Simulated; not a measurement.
# Lattice dynamics of BiSb (R3m), part 2 of 2

Task: relax BiSb (R3m), then find its harmonic phonons.

DFT r2SCAN, scalar-relativistic, plane waves, PAW.

So far: Starting point; Relaxation. The relaxed cell has a = 4.451, c = 11.942 Å (conventional setting).

In doubt: the program warns that the response may not be converged on this k-mesh (step 4), which bears on the force constants and all frequencies.

**3. Relaxing to small forces for the phonons**

Phonons need a cell at rest on their own settings, so the relaxation is repeated with tight tolerances on forces and stress on the k mesh and occupations of the first response run.

The input, input.yaml:

```yaml
crystal:
  lattice:
    - [2.2253818886, 1.2848248325, 3.9807348971]
    - [-2.2253818886, 1.2848248325, 3.9807348971]
    - [0.0, -2.5696496649, 3.9807348971]
  atoms:
    - { symbol: Sb, position: [0.7683682985, 0.7683682985, 0.7683682985] }
    - { symbol: Bi, position: [0.2316303515, 0.2316303515, 0.2316303515] }
kpoints:
  mp_grid: { grid: [9, 9, 9] }
hamiltonian:
  xc: r2scan
scf:
  occupations: { method: fixed }
output:
  forces: true
  stress: true
  eigenvalues: true
relax:
  adjacent_minimum: "off"
  f_tol: 0.001
  max_steps: 60
  cell: { stress_tol: 0.01 }
```

Launch:

```bash
$ dft run input.yaml --threads 4 --pin off --max-ram 7168MiB --backend cpu --events-out ev --progress --plain --runs-dir out
```

Numbers of over 12 decimals in the logs are rounded to 6 here.

Log:

```text
[...]
Crystal: 2 atoms, lattice volume = 68.291 Å³
Basis set: ecut = 500 eV, 1737 PW (Γ), exchange–correlation on 144×144×144 points (64 copies of the dense FFT grid, shifted against one another)
Bands: 19, of which v1, the nominal top of the filled ones, is band 15 counted from 1 (14 counted from 0)
Symmetry: 6 space group operations
[...]
k-point 84: bands = [... 11 lower, -0.0167, 6.6313, 7.7524, 8.6837, 10.0833, 10.3243, 11.7856, 15.9669]
--- Relaxed structure (5 steps of the walk, 4 accepted, 1 SCFs on fresh bases) ---
[...]
cell:  # Å, volume = 68.3876 Å³
    - [2.224758, 1.284465, 3.988607]
    - [-2.224758, 1.284465, 3.988607]
    - [-2.2332939395354685e-19, -2.568929, 3.988607]
  atoms:
    - { symbol: Sb, position: [0.768495, 0.768495, 0.768495] }
    - { symbol: Bi, position: [0.231504, 0.231504, 0.231504] }
[key lines of the parts left out:]
SCF converged after 7 iterations
Free energy (F): -18910.210519 eV
Fermi energy:    9.036085 eV
P = ⅓ Tr σ = -0.0007 GPa (-0.007 kbar)
```

Wall time 53 s (4 threads of Arm Neoverse V1, shared host); peak memory 0.7 GiB; 3.4 min of CPU time.

Relaxation path:

```
step  energy less that of the first step (eV)  largest force component (eV/Å)  pressure (GPa)  volume (Å³)
   1                                   0.0000                          0.0032            0.01        68.29
   2                                   0.0000                          0.0013            0.01        68.33
   3                                   0.0000                          0.0028            0.00        68.39
   4                                   0.0000                          0.0099            0.04        68.37
   5                                   0.0000                          0.0001            0.00        68.39
  6*                                   0.0000                          0.0001            0.00        68.39
```

Relaxation steps marked * repeat the geometry before them on a plane-wave basis chosen anew for their cell, so energy and pressure can jump there. Relaxation step 4 was tried and not accepted.

Forces are held to the 6 operations that the run works with; a distortion that breaks them can't arise in this run.

```
conventional cell, symmetrised  before   after  change
                         a (Å)   4.451   4.450  -0.0 %
                         b (Å)   4.451   4.450  -0.0 %
                         c (Å)  11.942  11.966  +0.2 %
              volume (Å³/atom)   34.15   34.19  +0.1 %
```

Final coordinates:

```xyz
2
Lattice="2.2248 1.2845 3.9886 -2.2248 1.2845 3.9886 0.0000 -2.5689 3.9886" Properties=species:S:1:pos:R:3 pbc="T T T"
Sb    0.0000    0.0000    9.1957
Bi    0.0000    0.0000    2.7701
```

Numbers from this step:

```
pressure           : -7.48e-4 GPa
gap on the k-mesh  : 0.2773 eV
volume per atom    : 34.19 Å³
direct gap on mesh : 0.6897 eV
```

The largest force component left is 0.091 meV/Å and the pressure is -0.001 GPa, within the tolerances set. The cell now holds 34.19 Å³/atom.

**4. Modes at Γ**

The zone centre is the only wavevector solved here; it holds the modes that light can see, as far as symmetry allows. The response to a homogeneous field gives the Born charges and the dielectric tensor.

The input, input.yaml:

```yaml
crystal:
  lattice:
    - [2.2247578333, 1.284464534, 3.9886065133]
    - [-2.2247578333, 1.284464534, 3.9886065133]
    - [0.0, -2.5689290679, 3.9886065133]
  atoms:
    - { symbol: Sb, position: [0.7684948257, 0.7684948257, 0.7684948257] }
    - { symbol: Bi, position: [0.2315038243, 0.2315038243, 0.2315038243] }
kpoints:
  mp_grid: { grid: [9, 9, 9] }
hamiltonian:
  xc: r2scan
scf:
  occupations: { method: fixed }
output:
  eigenvalues: true
phonons:
  method: dfpt
  dielectric: true
  rigid_motions: translations
```

Log:

```text
[...]
Crystal: 2 atoms, lattice volume = 68.388 Å³
Basis set: ecut = 500 eV, 1737 PW (Γ), exchange–correlation on 180×180×180 points (125 copies of the dense FFT grid, shifted against one another)
Bands: 19, of which v1, the nominal top of the filled ones, is band 15 counted from 1 (14 counted from 0)
Symmetry: 6 space group operations
k-points: 205 of 729 (irreducible under 2 space group operations, time reversal used)
[...]
SCF iter   1: F=—  HF=-18910.202244 eV  |F-HF|=—  |Δ(HF+E_count)|=         —  Δρ=4.29e-3  dr2=7.29e-3  dr2_τ=1.92e-3  ethr=1.77e-3  ⟨swp⟩=4.9  Hψ=17665  notcnv=0  defer=393
[...]
SCF iter   9: F=-18910.210519 eV  HF=-18910.210519 eV  |F-HF|=3.27e-11  |Δ(HF+E_count)|=  3.27e-11  Δρ=2.54e-7  dr2=4.38e-11  dr2_τ=3.19e-12  ethr=1.00e-12  ⟨swp⟩=10.2  Hψ=27695  notcnv=0
SCF 1 converged in 9 iterations: F = -18910.210519 eV  dr2 = 4.38e-11
[...]
NSCF: frozen V_eff on 205 k-points
[...]
DFPT response loops at Γ: preconditioner auto → Resta (q_TF=auto, 2.378 Å⁻¹)  ε∞=14.7 (no band partly filled); β = 1.00, the filter's whole step (`scf.mixing.beta` (0.50) is not read by the response loops at its default; to damp them type it under 1.00, their step now; it binds the ground state too); Broyden in place of MSR1
── the response to a field inside a basis, on 16×16×16 k-points: an SCF that follows is theirs, and a resumed run solves both again ──
Bands: 16, of which v1, the nominal top of the filled ones, is band 15 counted from 1 (14 counted from 0)
k-points: 408 of 4096 (time reversal used)
[...]
Eigensolver: Dense (408 Hₖ)
SCF iter   1: F=—  HF=-18910.198256 eV  |F-HF|=—  |Δ(HF+E_count)|=         —  Δρ=2.22e-4  dr2=5.58e-5  dr2_τ=2.55e-6  ethr=1.00e-1
[...]
SCF iter   5: F=-18910.198259 eV  HF=-18910.198259 eV  |F-HF|=1.37e-8  |Δ(HF+E_count)|=   1.39e-7  Δρ=5.97e-6  dr2=1.52e-8  dr2_τ=5.99e-10  ethr=1.36e-9
SCF 1 converged in 5 iterations: F = -18910.198259 eV  dr2 = 1.52e-8
[...]
WARN: field response: inside a basis, on 16×16×16 points, no mesh in reach settles it: take ε∞, Z* and everything formed from them with what they may err, as stated (eps_inf_uncertainty, zstar_uncertainty_e), and compare with field_mesh: kpoints on a denser kpoints.mp_grid
WARN: field response: ε∞ stands inside a basis, on 16×16×16 points; the force constants stand on the 9×9×9 k-mesh, whose period is 4.11 times the interband length at k = (0.3333, 0.3333, 0.4444), direct gap 0.773 eV, under 14: take them and everything formed from them as unconverged, and compare with a denser kpoints.mp_grid
SCF converged after 9 iterations
Free energy (F): -18910.210519 eV
[...]
Internal energy: -18910.210519 eV  (E = F + TS)
E sigma→0 (E₀):  -18910.210519 eV
Fermi energy:    9.036084 eV
[...]
--- Band table (eV; the first three rows and the last of 205) ---
  k-point 0: bands = [... 11 lower, 2.8234, 7.2482, 7.6333, 7.6333, 11.3470, 11.9945, 11.9945, 15.1724]
  k-point 1: bands = [... 11 lower, 2.4603, 7.3064, 7.5947, 7.6509, 11.2632, 11.6452, 11.7528, 14.5626]
  k-point 2: bands = [... 11 lower, 1.5675, 7.2844, 7.5102, 7.8865, 10.5971, 11.1000, 11.1843, 14.5300]
  k-point 204: bands = [... 11 lower, -0.0167, 6.6313, 7.7524, 8.6837, 10.0833, 10.3243, 11.7856, 15.9669]
--- Phonons (Γ-DFPT): 4 representative perturbations + reference, on 205 of 729 k-points (Σ response iterations 31) ---
  k mesh reduced under 2 symmetry operations, with k and −k counted as one. Each operation leaves every solved perturbation unchanged. A smaller set is not considered because the functional reads the kinetic-energy density
  ASR residual: 4.944e-4 → 0.000e0 eV/Å²; symmetrization residual: 4.148e-4 eV/Å²
  ASR residual per site (eV/Å²): 1.79e-4 4.94e-4
  Γ frequencies (cm⁻¹): 0.00 0.00 0.00 101.78 101.78 136.14
  ε∞ (high-frequency dielectric tensor):
       78.060628     0.000000     0.000000
        0.000000    78.060628    -0.000000
        0.000000    -0.000000    46.915512
  ε⁰ (static dielectric tensor: ions relaxed, cell fixed):
       95.650100     0.000000     0.000000
        0.000000    95.650100    -0.000000
        0.000000    -0.000000    47.071927
  ε⁰ − ε∞ (ionic part):
       17.589472     0.000000     0.000000
        0.000000    17.589472    -0.000000
        0.000000    -0.000000     0.156415
  softest optical mode at Γ: 101.78 cm⁻¹; the repairs (sum rule, projections) moved no ω² at Γ by more than (2.49 cm⁻¹)²
  Born effective charges Z* (e; rows j = field, columns β = displacement):
    site 0:
        -4.41406   -0.00000    0.00000
         0.00000   -4.41406    0.00000
        -0.00000    0.00000   -0.55675
    site 1:
         4.41406    0.00000    0.00000
         0.00000    4.41406   -0.00000
         0.00000   -0.00000    0.55675
  Z* charge neutrality: 3.808e-2 e pre-enforcement
  solved inside a basis spanned on kpoints, on 16×16×16 k-points, which do not settle them: ε∞ is read to err by 1.4e2, Z* by 7.9e0 e (field_mesh: kpoints solves on kpoints); Z* is corrected for what the basis lacks
  optical modes at Γ without the LO–TO term, one row a degenerate level:
      ω (cm⁻¹)  modes    IR ((D/Å)²/amu)
        101.78      2            11.6855
        136.14      1             0.0930
  optical modes at Γ + LO–TO along q̂ = [1.0000, 0.0000, 0.0000]:
      ω (cm⁻¹)  modes    IR ((D/Å)²/amu)
        101.78      1             5.8427
        112.67      1             5.8427
        136.14      1             0.0930
  optical modes at Γ + LO–TO along q̂ = [0.0000, 1.0000, 0.0000]:
      ω (cm⁻¹)  modes    IR ((D/Å)²/amu)
        101.78      1             5.8427
        112.67      1             5.8427
        136.14      1             0.0930
  optical modes at Γ + LO–TO along q̂ = [0.0000, 0.0000, 1.0000]:
      ω (cm⁻¹)  modes    IR ((D/Å)²/amu)
        101.78      2            11.6855
        136.37      1             0.0930
```

It took 7.2 min on 4 threads; peak memory 3 GiB.

This step gave:

| Property | Result |
| --- | --- |
| sum-rule residual before enforcement | 4.94e-4 eV/Å² |
| miss of the charge sum rule | 0.03808 e |
| estimated error of the dielectric tensor | 137.5 |
| estimated error of the Born charges | 7.882 e |
| point group | 3m |
| highest optical mode at the zone centre (no LO-TO term) | 136.1 cm⁻¹ |
| lowest optical zone-centre mode | 101.8 cm⁻¹ |
| mean high-frequency dielectric constant | 67.68 |
| largest Born charge (third of the trace) | -3.128 e |
| mean static dielectric constant | 79.46 |
| top of the zone-centre spectrum with the field | 136.4 cm⁻¹ |

Without the LO-TO term. Patterns of degenerate modes are one choice out of their space. The modes at Γ (shares of kinetic energy by element, %):

```
mode  frequency (cm⁻¹)  symmetry  Sb %  Bi %
   1               0.0  acoustic    37    63
   2               0.0  acoustic    37    63
   3               0.0  acoustic    37    63
   4             101.8         E    63    37
   5             101.8         E    63    37
   6             136.1        A1    63    37
```

Displacements in mode 4 (101.8 cm⁻¹), the largest set to 1:
```
Sb1  0.00  1.00  0.00
Bi2  0.00 -0.58  0.00
```

Displacements in mode 6 (136.1 cm⁻¹), the largest set to 1:
```
Sb1  0.00  0.00  1.00
Bi2  0.00  0.00 -0.58
```

High-frequency dielectric tensor, which the program warns is not settled by the k meshes in reach. Tensor:

```
       x      y      z
x  78.06      0      0
y      0  78.06      0
z      0      0  46.92
```

Static dielectric tensor, which the program warns is not settled by the k meshes in reach. Tensor:

```
       x      y      z
x  95.65      0      0
y      0  95.65      0
z      0      0  47.07
```

Optical modes at the zone centre, without and with the macroscopic field of the longitudinal modes; each column is sorted by frequency, so a row need not hold one and the same mode. Modes with and without the field, by row:

```
rank among optical modes  no field (cm⁻¹)  q along (1, 0, 0) (cm⁻¹)  q along (0, 0, 1) (cm⁻¹)
                       1            101.8                     101.8                     101.8
                       2            101.8                     112.7                     101.8
                       3            136.1                     136.1                     136.4
```

Born charge (rows field, columns displacement) (e), principal values of the symmetric part by kind of site:

```
atom  atoms with these values    low  middle   high   mean
 Sb1                        1  -4.41   -4.41  -0.56  -3.13
 Bi2                        1   0.56    4.41   4.41   3.13
```

In full for Bi2:

```
4.41 0.00 0.00
0.00 4.41 0.00
0.00 0.00 0.56
```

Transverse modes. Infrared lines, with heights relative to the strongest:

```
position (cm⁻¹)  label  relative intensity
            102      E                 100
            136     A1                 0.8
```

Before it was imposed, the acoustic sum rule was missed by 4.9e-4 eV/Å² and the charge sum rule by 0.038 e. The charge miss is large and points to the mesh or the basis. The lowest optical mode is real, 102 cm⁻¹.

The log warns of the k mesh: “the force constants stand on the 9×9×9 k-mesh, whose period is 4.11 times the interband length at k = (0.3333, 0.3333, 0.4444), direct gap 0.773 eV, under 14: take them and everything formed from them as unconverged”.

**5. Another isotope**

An isotope changes the mass and not the force constants, so no new electronic calculation is needed; the shifts show which modes move this element.

The same force constants with the mass of Sb changed from 121.760 to 122.904 u (phonopy, no LO-TO term). Both lists are sorted by frequency; levels can cross, so a row need not hold one and the same mode. Modes under 3 cm⁻¹ are left out. Isotope shifts, by row:

```
    q  rank  natural mass (cm⁻¹)  changed mass (cm⁻¹)
0 0 0     4                101.8                101.5
0 0 0     5                101.8                101.5
0 0 0     6                136.1                135.7
```

A mode of this element alone would shift by -0.47 %. The highest zone-centre frequency without the field goes from 136.1 to 135.7 cm⁻¹ (-0.3 %). The product of the frequency ratios over all optical modes at Γ is 0.991; the product rule, (m/m′)^(3k/2) (M′/M)^(3/2) with k = 1 such atoms and M the mass of the cell, gives 0.991.

**6. Outcome**

- space group after relaxation (within 0.01 Å): R3m
- volume per atom: 34.2 Å³
- gap on the k-mesh: 0.277 eV
- highest optical mode at the zone centre (no LO-TO term): 136 cm⁻¹
- top of the zone-centre spectrum with the field: 136 cm⁻¹
- lowest optical zone-centre mode: 102 cm⁻¹
- mean high-frequency dielectric constant: 67.7
- mean static dielectric constant: 79.5
- largest Born charge (third of the trace): -3.13 e
- imaginary modes at Γ (the only wavevector solved): none

The structure is stable against zone-centre distortions, since no mode there is imaginary; other wavevectors were not solved, so zone-boundary instabilities are untested. Without the field, the optical modes at Γ span 102 to 136 cm⁻¹. No dispersion was computed. The macroscopic field leaves the top of the zone-centre spectrum where it is. Lattice motion raises the mean dielectric constant from 67.68 to 79.46. The strongest infrared line is at 102 cm⁻¹. With the field response the log warns that the k mesh is coarse for the force constants too, so the frequencies may not be converged. In this run the field response is not settled by the k meshes in reach, so its dielectric tensor, Born charges and longitudinal modes are rough. Spin-orbit coupling is left out, which can matter for the heavy elements here. These are harmonic frequencies at zero temperature: anharmonic shifts, linewidths and thermal expansion are left out.

[Logs are printed without paths, hosts, clocks, repeated set-up lines and the standing remarks that a program may print on its own settings, such as how far it seeks lower states.]

[Hosts, paths, dates, database ids (printed as entryN), source tags and the programs' standing remarks are cut or masked in the printed files.]
